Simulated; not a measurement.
# Collinear magnetic orders of EuSbAu

Does EuSbAu prefer parallel or opposed moments?

Program: an electronic-structure code. Level of theory: PBE; plane-wave spin-polarised DFT, collinear, default PAW files, self-consistent single point. Results are calculated unless marked as measured.

This is a report of a sequence of runs, with most program output left out.

In doubt: couplings from runs with rigid moments are approximate, which bears on exchange couplings and what follows from them.

**1. Set-up**

The structure is hexagonal, space group P6_3/mmc (No. 194). The conventional cell has a = 4.669 Å, b = 4.669 Å, c = 8.486 Å, α = 90.00°, β = 90.00°, γ = 120.00°. Eu has 6 Sb at 3.43 Å and 6 Au at 3.43 Å nearest. Nearest to Sb lie 3 Au at 2.70 Å and 6 Eu at 3.43 Å. Nearest to Au lie 3 Sb at 2.70 Å and 6 Eu at 3.43 Å. Farther neighbours are not listed.

Coordinates:

```cif
data_structure
_symmetry_space_group_name_H-M 'P 1'
_symmetry_Int_Tables_number 1
_cell_length_a 4.6690
_cell_length_b 4.6690
_cell_length_c 8.4860
_cell_angle_alpha 90.000
_cell_angle_beta 90.000
_cell_angle_gamma 120.000
_cell_volume 160.21
loop_
_atom_site_label
_atom_site_type_symbol
_atom_site_fract_x
_atom_site_fract_y
_atom_site_fract_z
_atom_site_occupancy
Eu1 Eu 0.00000 0.00000 0.00000 1
Eu2 Eu 0.00000 0.00000 0.50000 1
Sb3 Sb 0.33333 0.66667 0.25000 1
Sb4 Sb 0.66667 0.33333 0.75000 1
Au5 Au 0.33333 0.66667 0.75000 1
Au6 Au 0.66667 0.33333 0.25000 1
```

**2. Run 1 (ferro ++)**

The density is converged from the given moments; the state reached depends on that start.

All moments start parallel, the simplest order.

Contents of input.yaml:

```yaml
crystal:
  lattice:
    - [4.669, 0.0, 0.0]
    - [-2.3345, 4.0434726103, 0.0]
    - [0.0, 0.0, 8.486]
  atoms:
    - { symbol: Eu, position: [0.0, 0.0, 0.0], spin: 7.0 }
    - { symbol: Eu, position: [0.0, 0.0, 0.5], spin: 7.0 }
    - { symbol: Sb, position: [0.3333333333, 0.6666666667, 0.25] }
    - { symbol: Sb, position: [0.6666666667, 0.3333333333, 0.75] }
    - { symbol: Au, position: [0.3333333333, 0.6666666667, 0.75] }
    - { symbol: Au, position: [0.6666666667, 0.3333333333, 0.25] }
magnetization:
  spin_polarized: true
kpoints:
  mp_grid: { grid: [8, 8, 4] }
hamiltonian:
  xc: pbe
scf:
  occupations: { method: fermi_dirac, width: 0.1 }
  lower_state_search: "off"
checkpoint:
  write: ground.run
  compress: false
  write_wavefunctions: false
  write_every: 100000
```

Started as:

```console
$ dft run input.yaml --threads 4 --pin off --max-ram 8192MiB --backend cpu --events-out ev --progress --plain --runs-dir out
```

The job ended after 12 s (4 threads of AMD EPYC 9R14 (Zen 4), shared host; peak memory 0.92 GiB; 43 s of CPU time).

Site moment by atom:

| atom | site moment (μB) |
| --- | --- |
| Eu1 | 6.83 |
| Eu2 | 6.83 |
| Sb3 | -0.03 |
| Sb4 | -0.03 |
| Au5 | 0.00 |
| Au6 | 0.00 |

The run ends ferromagnetic, with moments up to 6.83 μB.

**3. Order 2, typed as antiferro +−**

Opposed moments come next; the k mesh has the same density, so that energies compare.

Edit input.yaml of step 2 so:

```diff
@@ -7,3 +7,3 @@
     - { symbol: Eu, position: [0.0, 0.0, 0.0], spin: 7.0 }
-    - { symbol: Eu, position: [0.0, 0.0, 0.5], spin: 7.0 }
+    - { symbol: Eu, position: [0.0, 0.0, 0.5], spin: -7.0 }
     - { symbol: Sb, position: [0.3333333333, 0.6666666667, 0.25] }
```

It took 14 s on 4 threads; peak memory 0.98 GiB; 52 s of CPU time.

Site moment by atom:

| atom | site moment (μB) |
| --- | --- |
| Eu1 | 6.82 |
| Eu2 | -6.82 |
| Sb3 | 0.00 |
| Sb4 | 0.00 |
| Au5 | 0.00 |
| Au6 | 0.00 |

The run ends antiferromagnetic, with moments up to 6.82 μB, 4.53 meV an atom above the first run in free energy.

**4. Start 3: antiferro q=(0,1/2,0) +−−+**

Wavevectors q are in fractions of the reciprocal vectors of the first cell as typed.

This order needs a doubled cell of 12 atoms.

input.yaml, the sections that differ from step 3:

```yaml
crystal:
  lattice:
    - [4.669, 0.0, 0.0]
    - [-4.669, 8.0869452206, 0.0]
    - [0.0, 0.0, 8.486]
  atoms:
    - { symbol: Eu, position: [0.0, 0.0, 0.0], spin: 7.0 }
    - { symbol: Eu, position: [0.0, 0.5, 0.0], spin: -7.0 }
    - { symbol: Eu, position: [0.0, 0.0, 0.5], spin: -7.0 }
    - { symbol: Eu, position: [0.0, 0.5, 0.5], spin: 7.0 }
    - { symbol: Sb, position: [0.3333333333, 0.3333333334, 0.25] }
    - { symbol: Sb, position: [0.3333333333, 0.8333333333, 0.25] }
    - { symbol: Sb, position: [0.6666666667, 0.1666666666, 0.75] }
    - { symbol: Sb, position: [0.6666666667, 0.6666666666, 0.75] }
    - { symbol: Au, position: [0.3333333333, 0.3333333334, 0.75] }
    - { symbol: Au, position: [0.3333333333, 0.8333333333, 0.75] }
    - { symbol: Au, position: [0.6666666667, 0.1666666666, 0.25] }
    - { symbol: Au, position: [0.6666666667, 0.6666666666, 0.25] }
kpoints:
  mp_grid: { grid: [8, 4, 4] }
# magnetization, hamiltonian, scf, checkpoint: as in step 3
```

Run time: 26 s. Hardware: 4 threads; peak memory 2.5 GiB.

Site moment by atom:

| atom | site moment (μB) |
| --- | --- |
| Eu1 | 6.82 |
| Eu2 | -6.82 |
| Eu3 | -6.82 |
| Eu4 | 6.82 |
| Sb5 | 0.00 |
| Sb6 | 0.00 |
| Sb7 | 0.00 |
| Sb8 | 0.00 |
| Au9 | 0.00 |
| Au10 | 0.00 |
| Au11 | 0.00 |
| Au12 | 0.00 |

The run ends antiferromagnetic, with moments up to 6.82 μB, 4.79 meV an atom above the first run in free energy.

**5. Run 4 (antiferro q=(0,1/2,1/2) +−+−)**

The cell is doubled to 12 atoms to hold this order.

This run holds the same structure in another cell (c 8.486 → 9.686 Å, α 90.0 → 61.2°, β 90.0 → 103.9°).

input.yaml, the sections that differ from step 4:

```yaml
crystal:
  lattice:
    - [4.669, 0.0, 0.0]
    - [-4.669, 8.0869452206, 0.0]
    - [-2.3345, 4.0434726103, 8.486]
  atoms:
    - { symbol: Eu, position: [0.0, 0.0, 0.0], spin: 7.0 }
    - { symbol: Eu, position: [0.0, 0.5, 0.0], spin: -7.0 }
    - { symbol: Eu, position: [0.0, 0.75, 0.5], spin: 7.0 }
    - { symbol: Eu, position: [0.0, 0.25, 0.5], spin: -7.0 }
    - { symbol: Sb, position: [0.3333333333, 0.2083333333, 0.25] }
    - { symbol: Sb, position: [0.3333333333, 0.7083333333, 0.25] }
    - { symbol: Sb, position: [0.6666666667, 0.7916666666, 0.75] }
    - { symbol: Sb, position: [0.6666666667, 0.2916666666, 0.75] }
    - { symbol: Au, position: [0.3333333333, 0.9583333334, 0.75] }
    - { symbol: Au, position: [0.3333333333, 0.4583333333, 0.75] }
    - { symbol: Au, position: [0.6666666667, 0.0416666666, 0.25] }
    - { symbol: Au, position: [0.6666666667, 0.5416666666, 0.25] }
kpoints:
  mp_grid: { grid: [8, 8, 8] }
# magnetization, hamiltonian, scf, checkpoint: as in step 4
```

Wall time 2.2 min (4 threads); peak memory 4.5 GiB.

The run ends antiferromagnetic, with moments up to 6.82 μB, 4.55 meV an atom above the first run in free energy.

**6. The states side by side**

Lowest of the starts tried; no proof of the ground state. Ranking, by row:

| typed order | final state | order kept | energy over the lowest (meV an atom) | energy (meV a magnetic atom) | largest moment (μB) | net moment (μB a cell) | atoms |
| --- | --- | --- | --- | --- | --- | --- | --- |
| ferro ++ | ferromagnetic | yes | 0 | 0 | 6.832 | 13.97 | 6 |
| antiferro +- | antiferromagnetic | yes | 4.525 | 13.58 | 6.821 | 0 | 6 |
| antiferro q=(0,1/2,1/2) +-+- | antiferromagnetic | yes | 4.55 | 13.65 | 6.821 | 0 | 12 |
| antiferro q=(0,1/2,0) +--+ | antiferromagnetic | yes | 4.787 | 14.36 | 6.817 | 0 | 12 |

**7. Do the couplings give these energies?**

Couplings from a run on the lowest state (rigid moments), for some of the shells:

| pair | distance (Å) | mean J (meV) | range within the shell (meV) |
| --- | --- | --- | --- |
| Eu–Eu | 4.24 | 1.15 | 0 |
| Eu–Eu | 4.67 | 0.565 | 0 |
| Eu–Eu | 6.31 | 0.165 | 0 |
| Eu–Eu | 8.09 | -0.0158 | 0 |
| Eu–Eu | 8.49 | 0.0787 | 0 |
| Eu–Eu | 9.13 | 0.0876 | 0 |
| Eu–Eu | 9.34 | 0.0748 | 0 |
| Eu–Eu | 9.69 | 0.0214 | 0 |

With E = −Σ J e·e over ordered pairs, summed pair by pair out to 10.26 Å, the orders cost (meV a magnetic atom):

| typed order | self-consistent | from the couplings |
| --- | --- | --- |
| ferro ++ | 0.0 | 0.0 |
| antiferro +- | 13.6 | 11.3 |
| antiferro q=(0,1/2,1/2) +-+- | 13.7 | 10.5 |
| antiferro q=(0,1/2,0) +--+ | 14.4 | 12.0 |

**8. Results**

```
lowest state found                : ferromagnetic (typed ferro ++)
largest site moment in that state : 6.83 μB
net moment a cell in that state   : 14.0 μB
next state                        : antiferromagnetic, 13.6 meV a magnetic atom higher
```

**Reading.** Of the runs that finished, the ferromagnetic state from the start «ferro ++» lies lowest, with moments up to 6.83 μB, 14 meV a magnetic atom below the next, an antiferromagnetic state. The moments on Eu change by no more than 1 % between the orders, so they keep their size. The couplings rank the orders otherwise than the self-consistent runs; why was not tested.

To bear in mind: The k meshes of the cells are not all equivalent, which blurs small differences. Only free energies at a smearing of 0.1 eV are compared; with states at the Fermi level the differences shift at zero width. Only the starts of this study were tried; further patterns, canted and longer-period orders are not in the ranking. The cell is a database entry; whether it is the phase that this substance takes at low temperature was not checked, so the results belong to this structure alone. The program's own search for lower states was off in the run that this rests on. Without a U the 4f levels lie too near the Fermi level, which distorts moments, couplings and any orbital moment. The 4f shell is half filled, so it carries no orbital moment to first order.

[Logs and program files are shortened in this print: banners, set-up blocks, solver, clock and traceback lines can be left out without a mark of their own.]

[Logs are printed without paths, hosts, clocks, repeated set-up lines and the standing remarks that a program may print on its own settings, such as how far it seeks lower states.]

[Hosts, paths, dates, database ids (printed as entryN), source tags and the programs' standing remarks are cut or masked in the printed files.]

[Where a cell is said to come from a database of computed structures, the database is the Materials Project.]
